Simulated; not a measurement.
# GdCo2Si2: parallel and opposed starts, part 2 of 2

Does GdCo2Si2 prefer parallel or opposed moments?

Plane-wave spin-polarised DFT; first run at LDA with U = 6 eV on Gd f; each input names its own settings.

So far. Step 2 (Order 1, typed as ferro +++): The run ends ferromagnetic, with moments up to 7.06 μB; some typed moments fell under 0.15 μB. Step 3 (Run 2 (ferri ++−)): The run ends ferromagnetic, with moments up to 7.06 μB; some typed moments fell under 0.15 μB.

In doubt: couplings from runs with rigid moments are approximate, which bears on exchange couplings and what follows from them.

## 5. Start 4: antiferro q=(0,0,1/2) +−+−+−

Level of this step: LDA with U = 6 eV on Gd f; plane-wave spin-polarised DFT, collinear, default PAW files, self-consistent single point.

This order needs a doubled cell of 10 atoms.

File input.yaml:

```yaml
crystal:
  lattice:
    - [-1.9353156923, 1.9353156923, 4.8835416174]
    - [1.9353156923, -1.9353156923, 4.8835416174]
    - [3.8706313846, 3.8706313846, -9.7670832348]
  atoms:
    - { symbol: Gd, position: [0.0, 0.0, 0.0], spin: 7.0 }
    - { symbol: Gd, position: [0.0, 0.0, 0.5], spin: -7.0 }
    - { symbol: Co, position: [0.25, 0.75, 0.25], spin: 2.0 }
    - { symbol: Co, position: [0.25, 0.75, 0.75], spin: -2.0 }
    - { symbol: Co, position: [0.75, 0.25, 0.25], spin: 2.0 }
    - { symbol: Co, position: [0.75, 0.25, 0.75], spin: -2.0 }
    - { symbol: Si, position: [0.36951624, 0.36951624, 0.0] }
    - { symbol: Si, position: [0.36951624, 0.36951624, 0.5] }
    - { symbol: Si, position: [0.63048376, 0.63048376, 0.0] }
    - { symbol: Si, position: [0.63048376, 0.63048376, 0.5] }
magnetization:
  spin_polarized: true
kpoints:
  mp_grid: { grid: [16, 16, 8] }
hamiltonian:
  xc: lda
  hubbard:
    sites: [{ species: Gd, l: f, u_eff: 6.0 }]
    projectors: ortho-atomic
scf:
  occupations: { method: fermi_dirac, width: 0.1 }
checkpoint:
  write: ground.run
  compress: false
  write_wavefunctions: false
  write_every: 100000
```

Launch:

```console
> dft run input.yaml --threads 4 --pin off --max-ram 8192MiB --backend cpu --events-out ev --progress --plain --runs-dir out
```

Numbers of over 12 decimals in the logs are rounded to 6 here.

The program printed:

```text
basis.fft_grid_basis auto: the FFT boxes are laid along the combinations [[1, 1, 1], [0, 1, 0], [-1, 1, 0]] of the cell's own vectors, 5.474, 5.598 and 5.474 Å long. The dense box has 40×40×40 points. Along the cell's own vectors, as sized, it would have 40×40×75, 1.88 times as many. basis.fft_grid_basis: typed keeps the cell's own vectors: state it where this run's energies or levels are differenced outside the engine with another run's, or held beside a run that keeps those vectors.
Engine: dft, aarch64-unknown-linux-gnu
Pseudopotentials: kind: paw
[...]
SCF iter   6: F=—  HF=-40948.005165 eV  |F-HF|=—  |Δ(HF+E_count)|=   1.31e-1  Δρ=1.38e-2 (↑1.32e-2 ↓1.38e-2)  dr2=7.68e-1  dr2_m=6.18e-2  M=0.001 μB ∫|m|=15.113 μB  β_m=0.85  ethr=2.11e-4  ⟨swp⟩=3.0  Hψ=121245  notcnv=0
SCF iter   7: F=—  HF=-40948.056624 eV  |F-HF|=—  |Δ(HF+E_count)|=   5.15e-2  Δρ=1.19e-2 (↑1.02e-2 ↓1.19e-2)  dr2=6.03e-1  dr2_m=4.47e-3  M=0.000 μB ∫|m|=14.606 μB  β_m=0.71  ethr=2.11e-4  ⟨swp⟩=3.0  Hψ=118004  notcnv=0
Error: SIGTERM received: cancelled by the caller after 7 completed SCF iterations
```

Run time: 4.9 min. Hardware: 4 threads of Arm Neoverse V2, shared host; peak memory 5.5 GiB.

Residual by cycle:

cycle, log10 residual and a bar from the least value:
```
        1        1.3 ##############################
        2        1.0 ##########################
        3        0.1 ###########
        4       -0.1 #######
        5       -0.6 
        6       -0.1 ########
        7       -0.2 ######
```

The run was cut off at its time limit.

After 7 cycles the residual stands at 0.60.

The program's message: “Error: SIGTERM received: cancelled by the caller after 7 completed SCF iterations”

## 6. Run 5 (antiferro q=(0,1/2,0) +−+−−+)

The cell is doubled to 10 atoms to hold this order.

input.yaml, the sections that differ from step 5:

```yaml
crystal:
  lattice:
    - [-1.9353156923, 1.9353156923, 4.8835416174]
    - [3.8706313846, -3.8706313846, 9.7670832348]
    - [1.9353156923, 1.9353156923, -4.8835416174]
  atoms:
    - { symbol: Gd, position: [0.0, 0.0, 0.0], spin: 7.0 }
    - { symbol: Gd, position: [0.0, 0.5, 0.0], spin: -7.0 }
    - { symbol: Co, position: [0.25, 0.375, 0.5], spin: 2.0 }
    - { symbol: Co, position: [0.25, 0.875, 0.5], spin: -2.0 }
    - { symbol: Co, position: [0.75, 0.125, 0.5], spin: -2.0 }
    - { symbol: Co, position: [0.75, 0.625, 0.5], spin: 2.0 }
    - { symbol: Si, position: [0.36951624, 0.18475812, 0.0] }
    - { symbol: Si, position: [0.36951624, 0.68475812, 0.0] }
    - { symbol: Si, position: [0.63048376, 0.31524188, 0.0] }
    - { symbol: Si, position: [0.63048376, 0.81524188, 0.0] }
kpoints:
  mp_grid: { grid: [16, 8, 16] }
# magnetization, hamiltonian, scf, checkpoint: as in step 5
```

The program printed:

```text
basis.fft_grid_basis auto: the FFT boxes are laid along the combinations [[1, 0, 1], [0, 1, 2], [0, 0, 1]] of the cell's own vectors, 3.871, 7.741 and 5.598 Å long. The dense box has 27×54×40 points. Along the cell's own vectors, as sized, it would have 40×75×40, 2.06 times as many. basis.fft_grid_basis: typed keeps the cell's own vectors: state it where this run's energies or levels are differenced outside the engine with another run's, or held beside a run that keeps those vectors.
Engine: dft, aarch64-unknown-linux-gnu
Pseudopotentials: kind: paw
[...]
with nothing else changed it takes a maximum of at least 8.64 GiB, with nothing to spare, and 9.50 GiB leaves up to a tenth: --max-ram 9.50GiB where that set the maximum, else more of the term that did, and with no share typed, where 9.50 GiB is over 0.88 of the host's memory or its container's limit, a share of 0.88 or more that holds the maximum too (--max-ram-frac F), where one does; The budget is ten elevenths of [...]
```

Elapsed: 19 s, on 4 threads; peak memory 2.5 GiB.

The input was rejected at the start.

The program's message: “Error: memory limit exceeded: the `scf loop` phase needs 8.63 GiB against the run's memory maximum of 8.00 GiB; largest carriers: wavefunctions 4.06 GiB, hubbard atomic tables 2.13 GiB, open shells' s …”

The program's reason: memory limit exceeded: the `scf loop` phase needs 8.63 GiB against the run's memory maximum of 8.00 GiB.

## 7. The states side by side

Lowest of the starts tried; no proof of the ground state; magnetic atoms are those with over 0.25 μB in the lowest state with moments; «order kept» is no where a typed moment turned over or fell under 0.15 μB. Ranking, by row:

| typed order | final state | order kept | energy over the lowest (meV an atom) | energy (meV a magnetic atom) | largest moment (μB) | net moment (μB a cell) | atoms |
| --- | --- | --- | --- | --- | --- | --- | --- |
| ferro +++ | ferromagnetic | no | 0 | 0 | 7.061 | 7.199 | 5 |
| ferri ++- | ferromagnetic | no | 0 | 0 | 7.061 | 7.199 | 5 |

## 8. Outcome

* lowest state found: ferromagnetic (typed ferro +++)
* largest site moment in that state: 7.06 μB
* net moment a cell in that state: 7.2 μB

What this shows: Of the runs that finished, the ferromagnetic state from the start «ferro +++» lies lowest, with moments up to 7.06 μB. A coupling run on the lowest state with moments reads a negative rotation (-6.0 meV a cell at q = (-0.50, -0.50, -0.50) of its cell, a point of a coarse mesh), so another order, collinear or not, may lie lower; for orders in the ranking the self-consistent energies outweigh this reading. Not in the ranking, since the run did not finish: «antiferro q=(0,1/2,0) +−+−+−», «antiferro q=(0,0,1/2) +−+−+−» and «antiferro q=(0,1/2,0) +−+−−+».

Caveats: Only free energies at a smearing of 0.1 eV are compared; with states at the Fermi level the differences shift at zero width. Only 1 distinct collinear end states were compared; further patterns, canted and longer-period orders are not in the ranking. The cell is a computed entry of a database, at its computed volume; whether it is the phase that this substance takes at low temperature was not checked, so the results belong to this structure alone. The 4f shell is half filled, so it carries no orbital moment to first order.

[Logs and program files are shortened in this print: banners, set-up blocks, solver, clock and traceback lines can be left out without a mark of their own.]

[Logs are printed without paths, hosts, clocks, repeated set-up lines and the standing remarks that a program may print on its own settings, such as how far it seeks lower states.]

[Hosts, paths, dates, database ids (printed as entryN), source tags and the programs' standing remarks are cut or masked in the printed files.]

[Where a cell is said to come from a database of computed structures, the database is the Materials Project.]
